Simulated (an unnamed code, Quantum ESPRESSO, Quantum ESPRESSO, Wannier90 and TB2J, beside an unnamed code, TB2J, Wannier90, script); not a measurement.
## MnSe: exchange couplings from Wannier functions

Aim: the exchange couplings of MnSe from a Wannier model by TB2J, checked against a sum over the plane-wave states themselves.

Method: PBE, plane waves, collinear spins, in Quantum ESPRESSO, Wannier90 and TB2J, beside the unnamed code.

This account leaves out most program logs.

The database entry behind the starting cell is an old determination (1938), so it need not match the best structure at ambient conditions.

In doubt: couplings from runs with rigid moments are approximate, which would bear on exchange couplings and what follows from them.

## (1) Starting point

It takes space group F-43m (No. 216, cubic). The conventional cell has a = 5.820 Å, b = 5.820 Å, c = 5.820 Å, α = 90.00°, β = 90.00°, γ = 90.00°. Nearest to Mn lie 4 Se at 2.52 Å. Se has 4 Mn at 2.52 Å nearest. Farther neighbours and most contacts between anions are not listed.

The cell is taken from the Crystallography Open Database. 

## (2) The magnetic state

Isotropic couplings come from the two spin channels of a collinear state, so this run has no spin–orbit coupling. It also sets the energy scale for the windows.

Starting order: signs +− on the magnetic atoms.

scf.in

```
&control
  calculation = 'scf', prefix = 'w', outdir = './tmp', pseudo_dir = './pseudo'
/
&system
  ibrav = 0, nat = 4, ntyp = 3
  ecutwfc = 66
  occupations = 'smearing', smearing = 'fd', degauss = 0.003675
  nbnd = 41
  nspin = 2
  starting_magnetization(1) = 0.450
  starting_magnetization(2) = -0.450
/
&electrons
  conv_thr = 1e-09, mixing_beta = 0.1, mixing_mode = 'plain', electron_maxstep = 100
/
CELL_PARAMETERS angstrom
 0.00000000 2.91000000 2.91000000
 2.91000000 0.00000000 2.91000000
 5.82000000 5.82000000 0.00000000
ATOMIC_SPECIES
 Mn1 1.0 Mn.upf
 Mn2 1.0 Mn.upf
 Se 1.0 Se.upf
ATOMIC_POSITIONS crystal
 Mn1 0.00000000 0.00000000 0.00000000
 Mn2 0.00000000 0.00000000 0.50000000
 Se 0.25000000 0.25000000 0.12500000
 Se 0.25000000 0.25000000 0.62500000
K_POINTS automatic
 6 6 3 0 0 0
```

Started as:

```console
OMP_NUM_THREADS=1 mpirun -n 2 pw.x -nk 2 -in scf.in > scf.out
```

On 2 MPI ranks of Arm Neoverse V2, shared host.

Numbers from this step:

```
Fermi energy           : 8.574 eV
magnetization          : 0 μB
absolute magnetization : 9.23 μB
```

Spin moment in the sphere by atom:

| atom | spin moment in the sphere (μB) |
| --- | --- |
| Mn1 | 4.10 |
| Mn2 | -4.10 |
| Se3 | 0.04 |
| Se4 | -0.04 |

The run ends antiferromagnetic, in the typed pattern.

## (3) Non-self-consistent run

This interface needs every point of a uniform mesh, without symmetry, and many empty states for the outer window.

nscf.in

```
&control
  calculation = 'nscf', prefix = 'w', outdir = './tmp', pseudo_dir = './pseudo', verbosity = 'low'
/
&system
  ibrav = 0, nat = 4, ntyp = 3
  ecutwfc = 66
  occupations = 'smearing', smearing = 'fd', degauss = 0.003675
  nbnd = 50
  nspin = 2
  starting_magnetization(1) = 0.450
  starting_magnetization(2) = -0.450
  nosym = .true., noinv = .true.
/
&electrons
  conv_thr = 1e-09, mixing_beta = 0.1, mixing_mode = 'plain', electron_maxstep = 100, diago_full_acc = .true.
/
CELL_PARAMETERS angstrom
 0.00000000 2.91000000 2.91000000
 2.91000000 0.00000000 2.91000000
 5.82000000 5.82000000 0.00000000
ATOMIC_SPECIES
 Mn1 1.0 Mn.upf
 Mn2 1.0 Mn.upf
 Se 1.0 Se.upf
ATOMIC_POSITIONS crystal
 Mn1 0.00000000 0.00000000 0.00000000
 Mn2 0.00000000 0.00000000 0.50000000
 Se 0.25000000 0.25000000 0.12500000
 Se 0.25000000 0.25000000 0.62500000
K_POINTS crystal
48
 0.0000000000 0.0000000000 0.0000000000 0.02083333
 0.0000000000 0.0000000000 0.3333333333 0.02083333
 0.0000000000 0.0000000000 0.6666666667 0.02083333
 ... (the rest of the uniform mesh)
```

Started as:

```console
OMP_NUM_THREADS=1 mpirun -n 2 pw.x -nk 2 -in nscf.in > nscf.out
```

## (4) The interface to Wannier90, spin up

Overlaps and projections are written for Wannier90; the same call with spin_component = 'down' serves the other channel.

pw2wan.in

```
&inputpp
  outdir = './tmp', prefix = 'w', seedname = 'w_up'
  write_mmn = .true., write_amn = .true., spin_component = 'up'
/
```

Started as:

```console
OMP_NUM_THREADS=1 mpirun -n 2 pw2wannier90.x -in pw2wan.in > pw2wannier90_up.out
```

Hardware: 2 MPI ranks.

## (5) Wannier90, spin up

Wannier90 first disentangles the subspace, then fixes the gauge.

w_up.win

```
num_wann = 20
num_bands = 32
exclude_bands = 1-18
dis_win_max = 19.4
dis_froz_max = 11.57
dis_num_iter = 200
dis_conv_tol = 1e-7
dis_mix_ratio = 0.8
num_iter = 100
conv_tol = 1e-6
conv_window = 4
num_print_cycles = 50
guiding_centres = true
write_hr = true
write_xyz = true
begin projections
f=0.000000,0.000000,0.000000:s;d
f=0.000000,0.000000,0.500000:s;d
f=0.250000,0.250000,0.125000:s;p
f=0.250000,0.250000,0.625000:s;p
end projections
begin unit_cell_cart
ang
 0.00000000 2.91000000 2.91000000
 2.91000000 0.00000000 2.91000000
 5.82000000 5.82000000 0.00000000
end unit_cell_cart
begin atoms_frac
Mn 0.00000000 0.00000000 0.00000000
Mn 0.00000000 0.00000000 0.50000000
Se 0.25000000 0.25000000 0.12500000
Se 0.25000000 0.25000000 0.62500000
end atoms_frac
mp_grid = 4 4 3
begin kpoints
 0.0000000000 0.0000000000 0.0000000000
 0.0000000000 0.0000000000 0.3333333333
 0.0000000000 0.0000000000 0.6666666667
 ... (the rest of the uniform mesh)
end kpoints
```

Started as:

```console
OMP_NUM_THREADS=1 mpirun -n 2 wannier90.x w_up > wannier90_up.out
```

Wannier90's subspace iteration was stopped at its cap, which is common practice; the check of the interpolation is the first test of the model.

Read from the output:

```yaml
gauge_invariant_spread: 23.43 Å²
diagonal_spread: 0.1122 Å²
off_diagonal_spread: 4.799 Å²
total_spread: 28.34 Å²
```

Interpolated by postw90 (geninterp) along a path through the zone, the model misses the run's bands near the Fermi energy by 9.1 meV r.m.s. (31 meV at most).

## (6) Subspace and localisation, spin down

w_dn.win is the same file as w_up.win; the overlaps are those of the other spin channel.

Started as:

```console
OMP_NUM_THREADS=1 mpirun -n 2 wannier90.x w_dn > wannier90_dn.out
```

Wannier90's subspace iteration was stopped at its cap, which is common practice; the check of the interpolation is the first test of the model.

This step gave:

```
gauge-invariant spread : 23.43 Å²
diagonal spread        : 0.1122 Å²
off-diagonal spread    : 4.799 Å²
total spread           : 28.34 Å²
```

Interpolated by postw90 (geninterp) along a path through the zone, the model misses the run's bands near the Fermi energy by 9.1 meV r.m.s. (31 meV at most).

## (7) Couplings by TB2J, mesh 5×5×3

TB2J builds Green's functions from the two spin models and rotates the on-site exchange splitting of each magnetic atom.

Started as:

```console
OMP_NUM_THREADS=1 wann2J.py --posfile POSCAR --efermi 8.5737 --kmesh 5 5 3 --elements Mn --prefix_up w_up --prefix_down w_dn --emin -15.1 --nz 60 --rcut 8 --np 1 --output_path TB2J_results > tb2j.out
```

Hardware: 1 MPI rank.

exchange.out, its first lines:

```text
==========================================================================================
Information:
Exchange parameters generated by TB2J 0.9.22
 Input from collinear Wannier90 data.
 Tight binding data from ./.
 Prefix of wannier function files:w_up and w_dn.
Warning: Please check if the noise level of Wannier function Hamiltonian to make sure it is much smaller than the exchange values.

Wannier90 WS interpolation: global ndegen Wigner-Seitz weights (scheme 1).

==========================================================================================
Cell (Angstrom):
0.00000000  2.91000000  2.91000000
2.91000000  0.00000000  2.91000000
5.82000000  5.82000000  0.00000000

==========================================================================================
Atoms:
(Note: charge and magmoms only count the wannier functions.)
Atom number        x             y             z       w_charge  w_magmom
Mn1             0.00000000    0.00000000    0.00000000    5.9772    4.3888
Mn2             2.91000000    2.91000000    0.00000000    5.9782   -4.3881
Se1             1.45500000    1.45500000    1.45500000    7.0228   -0.1712
Se2             4.36500000    4.36500000    1.45500000    7.0217    0.1705
Total                                                    25.9999    0.0000

==========================================================================================
Orbitals used in decomposition:
The name of the orbitals for the decomposition:
Mn1 : ['orb_1', 'orb_2', 'orb_3', 'orb_4', 'orb_5', 'orb_6']
Mn2 : ['orb_1', 'orb_2', 'orb_3', 'orb_4', 'orb_5', 'orb_6']

==========================================================================================
Exchange:
    i      j          R        J_iso(meV)          vector          distance(A)
----------------------------------------------------------------------------------------
   Mn1   Mn1   ( -1,   0,   0) -18.8977   ( 0.000, -2.910, -2.910)  4.115
J_iso: -18.8977
Combined J tensor (meV) [J = Jiso*I + DMI_antisymmetric + Jani_symmetric]:
[[-18.898   0.      0.   ]
 [  0.    -18.898   0.   ]
 [  0.      0.    -18.898]]
----------------------------------------------------------------------------------------
   Mn1   Mn2   ( -1,   0,   0) -17.3831   ( 2.910,  0.000, -2.910)  4.115
J_iso: -17.3831
Combined J tensor (meV) [J = Jiso*I + DMI_antisymmetric + Jani_symmetric]:
[[-17.383   0.      0.   ]
 [  0.    -17.383   0.   ]
 [  0.      0.    -17.383]]
----------------------------------------------------------------------------------------
   Mn2   Mn2   ( -1,   0,   0) -18.9511   ( 0.000, -2.910, -2.910)  4.115
J_iso: -18.9511
Combined J tensor (meV) [J = Jiso*I + DMI_antisymmetric + Jani_symmetric]:
[[-18.951   0.      0.   ]
 [  0.    -18.951   0.   ]
 [  0.      0.    -18.951]]
----------------------------------------------------------------------------------------
   Mn2   Mn1   ( -1,   0,   1) -17.2955   ( 2.910,  0.000, -2.910)  4.115
J_iso: -17.2955
Combined J tensor (meV) [J = Jiso*I + DMI_antisymmetric + Jani_symmetric]:
```

## (8) Couplings by TB2J, mesh 9×9×5

A finer mesh tests the convergence of the sums.

Started as:

```console
OMP_NUM_THREADS=1 wann2J.py --posfile POSCAR --efermi 8.5737 --kmesh 9 9 5 --elements Mn --prefix_up w_up --prefix_down w_dn --emin -15.1 --nz 60 --rcut 8 --np 1 --output_path TB2J_results > tb2j.out
```

From the coarser to the finer mesh the mean of the nearest shell goes from -18.9 to -18.6 meV.

## (9) The force theorem without a model

The same theorem can be summed over the plane-wave states with the whole exchange field, which needs no model and serves as the reference.

input.yaml

```yaml
crystal:
  lattice:
    - [0.0, 2.91, 2.91]
    - [2.91, 0.0, 2.91]
    - [5.82, 5.82, 0.0]
  atoms:
    - { symbol: Mn, position: [0.0, 0.0, 0.0], spin: 4.5 }
    - { symbol: Mn, position: [0.0, 0.0, 0.5], spin: -4.5 }
    - { symbol: Se, position: [0.25, 0.25, 0.125] }
    - { symbol: Se, position: [0.25, 0.25, 0.625] }
magnetization:
  spin_polarized: true
kpoints:
  mp_grid: { grid: [6, 6, 3] }
scf:
  occupations: { method: fermi_dirac, width: 0.1 }
  max_iter: 120
hamiltonian:
  xc: pbe
output:
  eigenstates:
    nscf_kmesh: { grid: [8, 8, 4] }
    top_band: c93
    exchange_couplings: { magnetic: [{ species: Mn }], moments: rigid }
```

Started as:

```console
dft run input.yaml --threads 2 --pin off --max-ram 5120MiB --backend cpu --events-out ev --progress --plain --runs-dir out
```

Elapsed: 65 s, on 2 threads; peak memory 0.78 GiB; 2.1 min of CPU time.

Both sets by shell (meV; means, or a range where the pairs of a shell differ clearly):

| pair | distance (Å) | pairs | TB2J | without a model |
| --- | --- | --- | --- | --- |
| Mn-Mn | 4.115 | 12 | -18.6 | -16.6 |
| Mn-Mn opposed | 4.115 | 12 | -17.2 to -15.7 | -15.0 |
| Mn-Mn opposed | 5.820 | 12 | 0.213 to 0.316 | 0.446 |

## (10) What came out

```yaml
j_of_mn_mn_at_4p115_a_tb2j: -18.6 meV
j_of_mn_mn_at_4p115_a_without_a_model: -16.6 meV
r_m_s_difference_over_the_listed_pairs: 12 % of the reference
```

What this shows: For the strongest shell of the reference, Mn-Mn at 4.115 Å, TB2J gives -18.6 meV and the sum without a model -16.6 meV; over all listed pairs the two differ by 12 % of the reference (r.m.s.). That is under the 25 % taken as the bar, though single shells miss by more. TB2J takes the on-site part of the exchange splitting and leaves out spin-dependent hoppings, so its couplings hang on the Wannier functions. The reference is free of that choice, but its convergence in the mesh wasn't tested. Potentials (norm-conserving and PAW), meshes and smearings (0.05 and 0.1 eV) differ too, and the largest site moments are 4.10 and 4.07 μB. Both rotate rigid moments at a frozen potential, which can miss size and sign. The typed state was kept; it was not shown to be the lowest, and a real sample may order otherwise.

[Logs and program files are shortened in this print: banners, set-up blocks, solver, clock and traceback lines can be left out without a mark of their own.]

[Logs are printed without paths, hosts, clocks, repeated set-up lines and the standing remarks that a program may print on its own settings, such as how far it seeks lower states.]

[Hosts, paths, dates, database ids (printed as entryN), source tags and the programs' standing remarks are cut or masked in the printed files.]

[Where a cell is said to come from a database of computed structures, the database is the Materials Project.]

[Lattice constants of own cells that a recipe calls measured were typed without a cited source.]

[This study's Quantum ESPRESSO runs used version 7.5.]
